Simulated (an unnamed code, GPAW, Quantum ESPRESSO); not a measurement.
# Bands by layer and vacuum level of monolayer ZrBr, part 2 of 6

How far below the vacuum do the levels of monolayer ZrBr lie, and where along the normal do they sit?

unnamed code, Quantum ESPRESSO 7.5 and GPAW 26.7.0; DFT, LDA, plane-wave PAW, default files, scalar-relativistic (the session's first sound run).

So far. Step 2 (The crystal that the slab is cut from): At the Fermi level the DOS is 3.56 states/eV a cell, and on the broadened curves Zr 4d holds 89 % of the total there.

## 4. Layer-resolved bands, DOS and potential

The main run: bands along the zone's path, the projected DOS and the planar potential.

File input.yaml:

```yaml
crystal:
  lattice:
    - [3.4543871541, 0.0, 0.0]
    - [-1.727193577, 2.9915870299, 0.0]
    - [0.0, 0.0, 21.341300547]
  atoms:
    - { symbol: Br, position: [0.3333333333, 0.6666666667, 0.6436543546] }
    - { symbol: Zr, position: [0.6666666667, 0.3333333333, 0.5563146162] }
    - { symbol: Zr, position: [0.3333333333, 0.6666666667, 0.4436853838] }
    - { symbol: Br, position: [0.6666666667, 0.3333333333, 0.3563456454] }
kpoints:
  mp_grid: { grid: [12, 12, 1] }
scf:
  occupations: { method: fermi_dirac, width: 0.05 }
  n_extra_bands: 8
hamiltonian:
  xc: lda
  pseudopotentials: { kind: paw }
output:
  forces: true
  write_potential: true
  volumetric_format: []
  efg: { contact_densities: true }
  dos:
    projected: true
    de: 0.05
    e_range: [-30, 12]
    method: { smearing: { sigma: 0.15, scheme: gaussian } }
  eigenstates:
    kpoints:
      - [0.33333333, 0.33333333, 0.0]
      - [0.31666667, 0.31666667, 0.0]
      - [0.3, 0.3, 0.0]
      - [0.28333333, 0.28333333, 0.0]
      - [0.26666667, 0.26666667, 0.0]
      - [0.25, 0.25, 0.0]
      # [... 40 more points ...]
      - [0.36666667, 0.26666667, 0.0]
      - [0.35, 0.3, 0.0]
    e_range: [-8.0, 4.0]
    unfold:
      supercell_matrix: [[1, 0, 0], [0, 1, 0], [0, 0, 1]]
      layers: { axis: 3, edges: [0.168915, 0.428975, 0.571025, 0.57263, 0.831084] }
```

Run with:

```
dft run input.yaml --threads 8 --pin off --max-ram 14336MiB --backend cpu --events-out ev --progress --plain --runs-dir out
```

Numbers of over 12 decimals in the logs are rounded to 6 here.

Log:

```text
[...]
Crystal: 4 atoms, lattice volume = 220.543 Å³
Basis set: ecut = 420 eV, 4271 PW (Γ)
Bands: 27, of which v1, the nominal top of the filled ones, is band 19 counted from 1 (18 counted from 0)
Symmetry: 12 space group operations
[...]
k-points: 19 of 144
[...]
SCF iter   1: F=—  HF=-13546.527438 eV  |F-HF|=—  |Δ(HF+E_count)|=         —  Δρ=4.21e-3  dr2=1.62e-1  ethr=1.77e-3  ⟨swp⟩=7.1  Hψ=2826  notcnv=0  defer=6
[...]
SCF iter   7: F=-13546.507852 eV  HF=-13546.507852 eV  |F-HF|=5.62e-8  |Δ(HF+E_count)|=   9.49e-7  Δρ=5.00e-6  dr2=4.58e-8  ethr=2.63e-10  ⟨swp⟩=17.9  Hψ=4557  notcnv=0
SCF 1 converged in 7 iterations: F = -13546.507852 eV  dr2 = 4.58e-8
[...]
SCF converged after 7 iterations
Free energy (F): -13546.507852 eV
[...]
Internal energy: -13546.486826 eV  (E = F + TS)
E sigma→0 (E₀):  -13546.497339 eV
Entropy (-TS):   -0.021026 eV (-5.257 meV/atom)
Fermi energy:    2.030003 eV
[...]
--- Forces (eV/Å), atoms counted from 1 ---
  atom   1  Br     0.00000000     0.00000000     0.09831688
  atom   2  Zr    -0.00000000     0.00000000     0.06153073
  atom   3  Zr     0.00000000    -0.00000000    -0.06153073
  atom   4  Br     0.00000000    -0.00000000    -0.09831688
  max |Σ_I F_I| component: 1.85e-17 eV/Å
[...]
atom   1  Br V_zz =    +2.330931   η = 0.0000   by run symmetry: allowed
            electrostatic potential = -4901.961243 V   contact ρ = 291865.873255 e/Å³
  atom   2  Zr V_zz =    -5.449862   η = 0.0000   by run symmetry: allowed
            electrostatic potential = -5915.538602 V   contact ρ = 488378.137289 e/Å³
  atom   3  Zr V_zz =    -5.449862   η = 0.0000   by run symmetry: allowed
            electrostatic potential = -5915.538602 V   contact ρ = 488378.137289 e/Å³
  atom   4  Br V_zz =    +2.330931   η = 0.0000   by run symmetry: allowed
            electrostatic potential = -4901.961243 V   contact ρ = 291865.873255 e/Å³
--- Band table (eV; the first three rows and the last of 19) ---
  k-point 0: bands = [... 15 lower, -0.9923, -0.0664, 0.5774, 2.5136, 2.5136, 2.9266, 3.0428, 3.0428, ... 4 higher]
  k-point 1: bands = [... 15 lower, -1.0539, 0.0723, 0.6500, 2.3604, 2.5450, 2.6059, 3.1613, 3.2725, ... 4 higher]
  k-point 2: bands = [... 15 lower, -1.2233, 0.1724, 0.8308, 2.0335, 2.1957, 2.6920, 3.4921, 3.5013, ... 4 higher]
  k-point 18: bands = [... 15 lower, -2.7360, 0.6474, 1.3437, 1.3437, 2.9382, 3.0233, 5.1227, 5.1227, ... 4 higher]
```

Elapsed: 5.3 s, on 8 threads of Arm Neoverse N1, shared host; peak memory 0.73 GiB.

Numbers from this step:

| Property | Result |
| --- | --- |
| free energy | -13546.5079 eV |
| energy at zero smearing | -13546.4973 eV |
| share of occupied states in no projected shell | 0.0075 of the occupied states in the window |
| DOS at the Fermi level | 2.401 states/eV/cell |

A(k,E), total over k along the path and E. Zero: Fermi level.

Ten even steps from '_' (0.0 eV⁻¹) to '@' (6.1 eV⁻¹), each cell a mean:
```
::--++--..__::====++##%%%%%%##**==::::==**--..____..::::::::
______::====::..::::....____..::::--==++..__________________
__________..--==--..____________::==--______________________
..____________..--====--::--==++--....::::::::::::::::......
======--::::::::::::--**##**--::::::::....::::::::----======
______::::......::++**++==++**++--....::::..________________
__________::--====..__________..--==--______________________
++++========--..__________________..::::::..________..--==++
::::::::......::::::..........::::::::::::::==++++++++==::::
......::::::::::::::::::::::::::::::::--====------::........
________________....::::::::::........______________________
______________________......________________________________
________________..==++@@@@@@**==--..________________________
____________::====--++......==--::====++==--::::..__________
________..==--..::--..________--::______..::----====________
==----==++::__::--______________--::________......--**==--==
::==##**++++++==__________________==++==++++==========##==::
**==......==++====--::......::--==++**==..______________==**
++++++++==..____..::----------::..____::==..________..--++++
________________________________________..============::____
____________________________________________________________
____________________________________________________________
```
Columns: k along the path (Å⁻¹) from 0 to 2.87; rows upwards: E (eV) from -7.7 to 2.97.

A(k,E), top over k along the path and E. Zero: Fermi level.

Ten even steps from '_' (0.01 eV⁻¹) to '@' (2.78 eV⁻¹), each cell a mean:
```
....::..____....::--==========--::......--..________......__
______..::....__....__________......::::____________________
____________......______________......______________________
________________..................________..........________
::::::..........____..::::::..______________............::::
________..________..::......::....__________________________
____________......______________......______________________
............____________________________________________....
________________________________..__________..........______
______________________......____________..........__________
______________________........______________________________
______________________......________________________________
________________..==**@@@@@@**++--..________________________
____________::====--==......==--::==++++==--::::..__________
________..==--..::--__________--::______..::----====..______
------==++::__::--______________--::________......--**==----
::==##**++++++==__________________--++================##==::
**==......++++====--::......::::--==**==..______________==**
++++++++==..______::::------::::..____--==..________..--++++
________________________________________..==++++++++==::____
____________________________________________________________
____________________________________________________________
```
Columns: k along the path (Å⁻¹) from 0 to 2.87; rows upwards: E (eV) from -7.7 to 2.97.

A(k,E), middle over k along the path and E. Zero: Fermi level.

Values in eV⁻¹, 12 rows by 16 columns, each cell a mean:
```
0.66 1.12 0.97 0.86 1.14 1.39 1.52 1.46 1.26 1.05 1.65 0.69 0.17 0.38 0.62 0.57
0.16 0.13 0.33 1.01 1.27 0.83 0.35 0.56 1.19 1.20 0.45 0.54 0.57 0.38 0.17 0.16
1.11 1.13 0.80 0.72 0.88 1.98 2.92 2.55 1.23 0.81 0.82 0.83 0.76 0.95 1.14 1.11
0.40 0.37 0.85 1.30 1.39 0.83 0.35 0.52 1.20 1.31 0.70 0.16 0.11 0.12 0.19 0.38
1.90 1.83 1.36 0.94 0.75 0.60 0.44 0.52 0.68 0.80 1.12 1.30 1.48 1.73 2.02 1.92
0.27 0.38 0.69 0.73 0.69 0.74 0.87 0.80 0.72 0.76 0.86 0.86 0.70 0.49 0.24 0.26
0.03 0.04 0.04 0.05 0.08 0.18 0.35 0.26 0.13 0.07 0.06 0.05 0.05 0.04 0.03 0.03
0.02 0.02 0.04 0.14 0.17 0.22 0.09 0.17 0.18 0.12 0.12 0.12 0.11 0.07 0.03 0.02
0.22 0.26 0.27 0.12 0.16 0.04 0.02 0.03 0.11 0.12 0.10 0.19 0.23 0.28 0.29 0.22
0.16 0.11 0.17 0.33 0.33 0.24 0.18 0.20 0.31 0.36 0.27 0.11 0.08 0.06 0.07 0.16
0.06 0.08 0.04 0.02 0.04 0.18 0.27 0.24 0.09 0.02 0.06 0.11 0.10 0.10 0.09 0.06
0.01 0.01 0.01 0.01 0.01 0.01 0.01 0.01 0.01 0.01 0.01 0.01 0.02 0.01 0.01 0.01
```
Columns: k along the path (Å⁻¹) from 0 to 2.87; rows upwards: E (eV) from -7.7 to 2.97.

Peaks of A(k,E) at the labelled points: for each region the eleven nearest the zero at most, each over 6 % of that point's highest, and the highest may be left out; weight and spread sum the levels within three half widths or 0.3 eV, so near peaks share levels. Peaks of the spectral function, the first 40 of 63 rows:

```csv
point,weight on,E (eV),A (1/eV),weight near the peak,rms spread of levels (eV)
K,total,-5.88,6.367,4,0.146
K,total,-5.6,7.185,3,0.118
K,total,-4.76,6.494,2,0
K,total,-1.38,3.342,1,0
K,total,-0.68,6.447,2,0
K,total,0.96,5.439,2,0.043
K,top,-5.88,3.02,1.905,0.146
K,top,-5.6,3.428,1.434,0.118
K,top,-4.76,2.887,0.889,0
K,top,-1.38,0.267,0.076,0
K,top,-0.68,0.714,0.22,0
K,top,0.94,1.134,0.414,0.042
K,middle,-5.88,0.317,0.183,0.148
K,middle,-5.6,0.318,0.128,0.119
K,middle,-4.76,0.683,0.211,0
K,middle,-1.38,2.761,0.833,0
K,middle,-0.68,4.947,1.537,0
K,middle,0.96,3.1,1.132,0.042
Γ,total,-6.18,3.393,1,0
Γ,total,-5.78,3.381,1,0
Γ,total,-3.06,10.76,4,0.044
Γ,total,-2.1,3.418,1,0
Γ,total,-1.46,3.334,1,0
Γ,total,0.48,6.795,2,0
Γ,total,1,8.085,3,0.055
Γ,total,2.8,7.556,4,0.108
Γ,top,-6.18,1.232,0.36,0
Γ,top,-5.78,1.399,0.417,0
Γ,top,-3.06,4.915,1.832,0.044
Γ,top,-2.1,0.654,0.18,0
Γ,top,-1.46,0.659,0.194,0
Γ,top,0.48,1.026,0.297,0
Γ,top,1,1.284,0.502,0.057
Γ,top,2.8,1.681,0.97,0.107
Γ,middle,-6.18,0.899,0.271,0
Γ,middle,-5.8,0.552,0.155,0
Γ,middle,-3.08,0.914,0.322,0.043
Γ,middle,-2.1,2.099,0.638,0
Γ,middle,-1.46,1.987,0.603,0
Γ,middle,0.48,4.621,1.369,0
```

The DOS has structure finer than the step of the table below, so its rows give means over 2 eV, whole bins alone (the curve runs from -29.3 to 2.67 eV). Peaks (eV: height): total -26.9: 22.9, -16.3: 7.42, -4.9: 8.21, 0.9: 4.86; Br 4p -6.1: 3.28, -4.9: 6.53, -3.9: 2.96; Zr 4d -4.9: 1.13, -1.0: 3.72, 0.1: 2.34, 0.9: 4.12; Zr 5s -16.8: 0.327, -5.1: 0.296, -1.7: 1.03; Zr 5p* -4.9: 0.118, -1.4: 0.175, 0.8: 0.248, 2.6: 0.383.

* holds the states left over by the projection beside any projected weight of its own. The DOS by E, zero at the Fermi level; means over each step; values in states/eV/cell:

```csv
E (eV),total,Br 4p,Zr 4d,Zr 5s,Zr 5p*,Br 4s,Zr 4p
-28,3.35,0.0196,0.0214,0.0175,0,0.00862,3.28
-26,2.65,0.00960,0.0103,0.00672,0,0.00246,2.63
-24,0,0,0,0,0,0,0
-22,0,0,0,0,0,0,0
-20,0,0,0,0,0,0,0
-18,0.0580,2.2e-4,0.00106,0.00858,6.8e-4,0.0474,0
-16,1.94,0.0112,0.115,0.100,0.0186,1.70,0
-14,0,0,0,0,0,0,0
-12,0,0,0,0,0,0,0
-10,0,0,0,0,0,0,0
-8,1.2e-4,9.4e-5,1.4e-5,6.1e-6,1.1e-6,0,0
-6,2.91,2.31,0.329,0.188,0.0380,0.0399,0
-4,3.07,2.51,0.431,0.0590,0.0358,0.0307,0
-2,1.81,0.266,1.17,0.286,0.0741,0.0105,0
0,2.76,0.166,2.38,0.0899,0.114,0.00921,0
```

Sums over each group's atoms; a table of it gives point samples, which can step over narrow peaks. The DOS of the group by E, zero at the Fermi level; 7 of 10 lines; values in states/eV:

```csv
E (eV),layer 1: Br 4p,other layers: Br 4p,layer 2: Zr 4d,layer 3: Zr 4d,layer 2: Zr 5s,layer 3: Zr 5s,layer 1: Br 4s
-28,0,0,0,0,0,0,0
-27,0.0377,0.0377,0.0439,0.0439,0.0305,0.0305,0.0126
-26,0,0,0,0,0,0,0
-25,0,0,0,0,0,0,0
-24,0,0,0,0,0,0,0
-23,0,0,0,0,0,0,0
-22,0,0,0,0,0,0,0
-21,0,0,0,0,0,0,0
-20,0,0,0,0,0,0,0
-19,0,0,0,0,0,0,0
-18,0,0,0,0,0,0,0
-17,0.00340,0.00340,0.0148,0.0148,0.0843,0.0843,0.504
-16,0.00128,0.00128,0.0374,0.0374,0.00486,0.00486,0.451
-15,0,0,0,0,0,0,0
-14,0,0,0,0,0,0,0
-13,0,0,0,0,0,0,0
-12,0,0,0,0,0,0,0
-11,0,0,0,0,0,0,0
-10,0,0,0,0,0,0,0
-9,0,0,0,0,0,0,0
-8,0,0,0,0,0,0,0
-7,0.00903,0.00903,0.00137,0.00137,5.8e-4,5.8e-4,5.5e-6
-6,1.40,1.40,0.192,0.192,0.130,0.130,0.0195
-5,2.78,2.78,0.451,0.451,0.130,0.130,0.0782
-4,1.36,1.36,0.232,0.232,0.0240,0.0240,0.00638
-3,0.286,0.286,0.0531,0.0531,2.2e-4,2.2e-4,5.1e-5
-2,0.158,0.158,0.121,0.121,0.210,0.210,0.00864
-1,0.183,0.183,1.78,1.78,0.0881,0.0881,0.0113
0,0.0371,0.0371,0.965,0.965,0.0443,0.0443,0.00602
1,0.206,0.206,1.78,1.78,0.0317,0.0317,0.00172
2,0.0845,0.0845,0.662,0.662,0.0154,0.0154,0.0116
```

Simulated valence spectra by photon energy, shown to 13 eV, since a deeper line would dwarf them at some energies; the 100 % can be that line's tail at the edge; this run's widths, added to any smearing of the DOS itself: Gaussian 0.1 eV, Lorentzian 0.1 eV plus 0.05 an eV of depth. The intensity by binding energy, zero at the Fermi level; values in % of the maximum within 13 eV:

```csv
binding energy (eV),21.2 eV,60 eV,1486.7 eV,5414.7 eV
-1.0,1.07,1.50,1.06,0.974
-0.5,1.93,2.62,1.63,1.31
0.0,20.4,27.4,12.6,6.30
0.5,38.0,49.8,23.7,12.0
1.0,75.8,99.5,47.5,24.8
1.5,60.4,80.6,41.4,27.4
2.0,16.3,21.6,15.6,16.4
2.5,5.99,6.36,5.75,5.52
3.0,19.1,16.1,18.3,17.2
3.5,46.9,38.2,44.9,42.4
4.0,57.8,47.3,55.8,53.3
4.5,56.3,47.3,55.5,54.3
5.0,98.0,83.9,98.1,98.3
5.5,60.8,52.3,61.6,62.3
6.0,54.5,46.1,55.0,55.2
6.5,34.6,28.8,34.6,34.2
7.0,8.83,7.93,9.27,9.45
7.5,3.54,3.67,4.11,4.42
8.0,2.05,2.50,2.69,3.06
8.5,1.37,2.01,2.07,2.50
9.0,0.997,1.77,1.77,2.25
9.5,0.763,1.67,1.61,2.17
10.0,0.604,1.65,1.54,2.18
10.5,0.492,1.69,1.54,2.28
11.0,0.410,1.78,1.59,2.46
11.5,-,1.94,1.69,2.73
12.0,-,2.18,1.86,3.12
12.5,-,2.52,2.10,3.67
```

Maxima picked by a test of local sharpness, so broad peaks and shoulders can be missing; peaks within 0.45 eV of a curve's cut are left out. Valence peaks, by row:

```csv
photon energy (eV),binding energy (eV),height (% of the maximum within 13 eV),main shell,its share (%)
21.2,6.05,54.72,Br 4p,87.24
21.2,4.95,100,Br 4p,85.48
21.2,3.9,58.81,Br 4p,84.76
21.2,1,76.17,Zr 4d,89.47
21.2,0.1,27.56,Zr 4d,93.12
60,27.05,275.2,Zr 4p,99.32
60,16.4,97.3,Br 4s,93.24
60,4.95,85.56,Br 4p,68.82
60,3.95,47.94,Br 4p,71.59
60,1,100,Zr 4d,91.28
60,0.1,36.91,Zr 4d,93.15
1487,27.05,270.3,Zr 4p,99.49
1487,16.4,70.71,Br 4s,94.38
1487,6,55.07,Br 4p,87.81
1487,4.95,100,Br 4p,86.76
1487,3.95,56.74,Br 4p,89.14
1487,1,47.75,Zr 4d,78.13
1487,0.1,16.9,Zr 4d,83.14
5415,27.05,334.5,Zr 4p,99.43
5415,16.4,157.1,Br 4s,97.38
5415,4.95,100,Br 4p,85.57
5415,3.95,54,Br 4p,92.37
5415,1.7,29.07,Br 4p,38.98
5415,0.1,8.236,Zr 4d,53.78
```

From the Fermi level. Table of planar mean, electrostatic potential by z:

```csv
z (Å),"planar mean, electrostatic potential (eV)"
0.0,4.29
0.5,4.29
1.0,4.29
1.5,4.29
2.0,4.29
2.5,4.29
3.0,4.29
3.5,4.29
4.0,4.29
4.5,4.28
5.0,4.27
5.5,4.22
6.0,3.95
6.5,2.68
7.0,-3.99
7.5,-12.4
8.0,-9.92
8.5,-3.92
9.0,-10.7
9.5,-15.5
10.0,-8.26
10.5,-0.646
11.0,-2.10
11.5,-11.4
12.0,-15.3
12.5,-7.77
13.0,-4.61
13.5,-11.9
14.0,-10.8
14.5,-0.678
15.0,3.30
15.5,4.08
16.0,4.24
16.5,4.28
17.0,4.29
17.5,4.29
18.0,4.29
18.5,4.29
19.0,4.29
19.5,4.29
20.0,4.29
20.5,4.29
21.0,4.29
```

[end of part 2 of 6]

[Logs are printed without paths, hosts, clocks, repeated set-up lines and the standing remarks that a program may print on its own settings, such as how far it seeks lower states.]

[Hosts, paths, dates, database ids (printed as entryN), source tags and the programs' standing remarks are cut or masked in the printed files.]

[Maps of the electrostatic potential energy from the unnamed code leave out the sawtooth potential of an applied field or a dipole correction, so their vacuum need not be flat; work functions include it.]
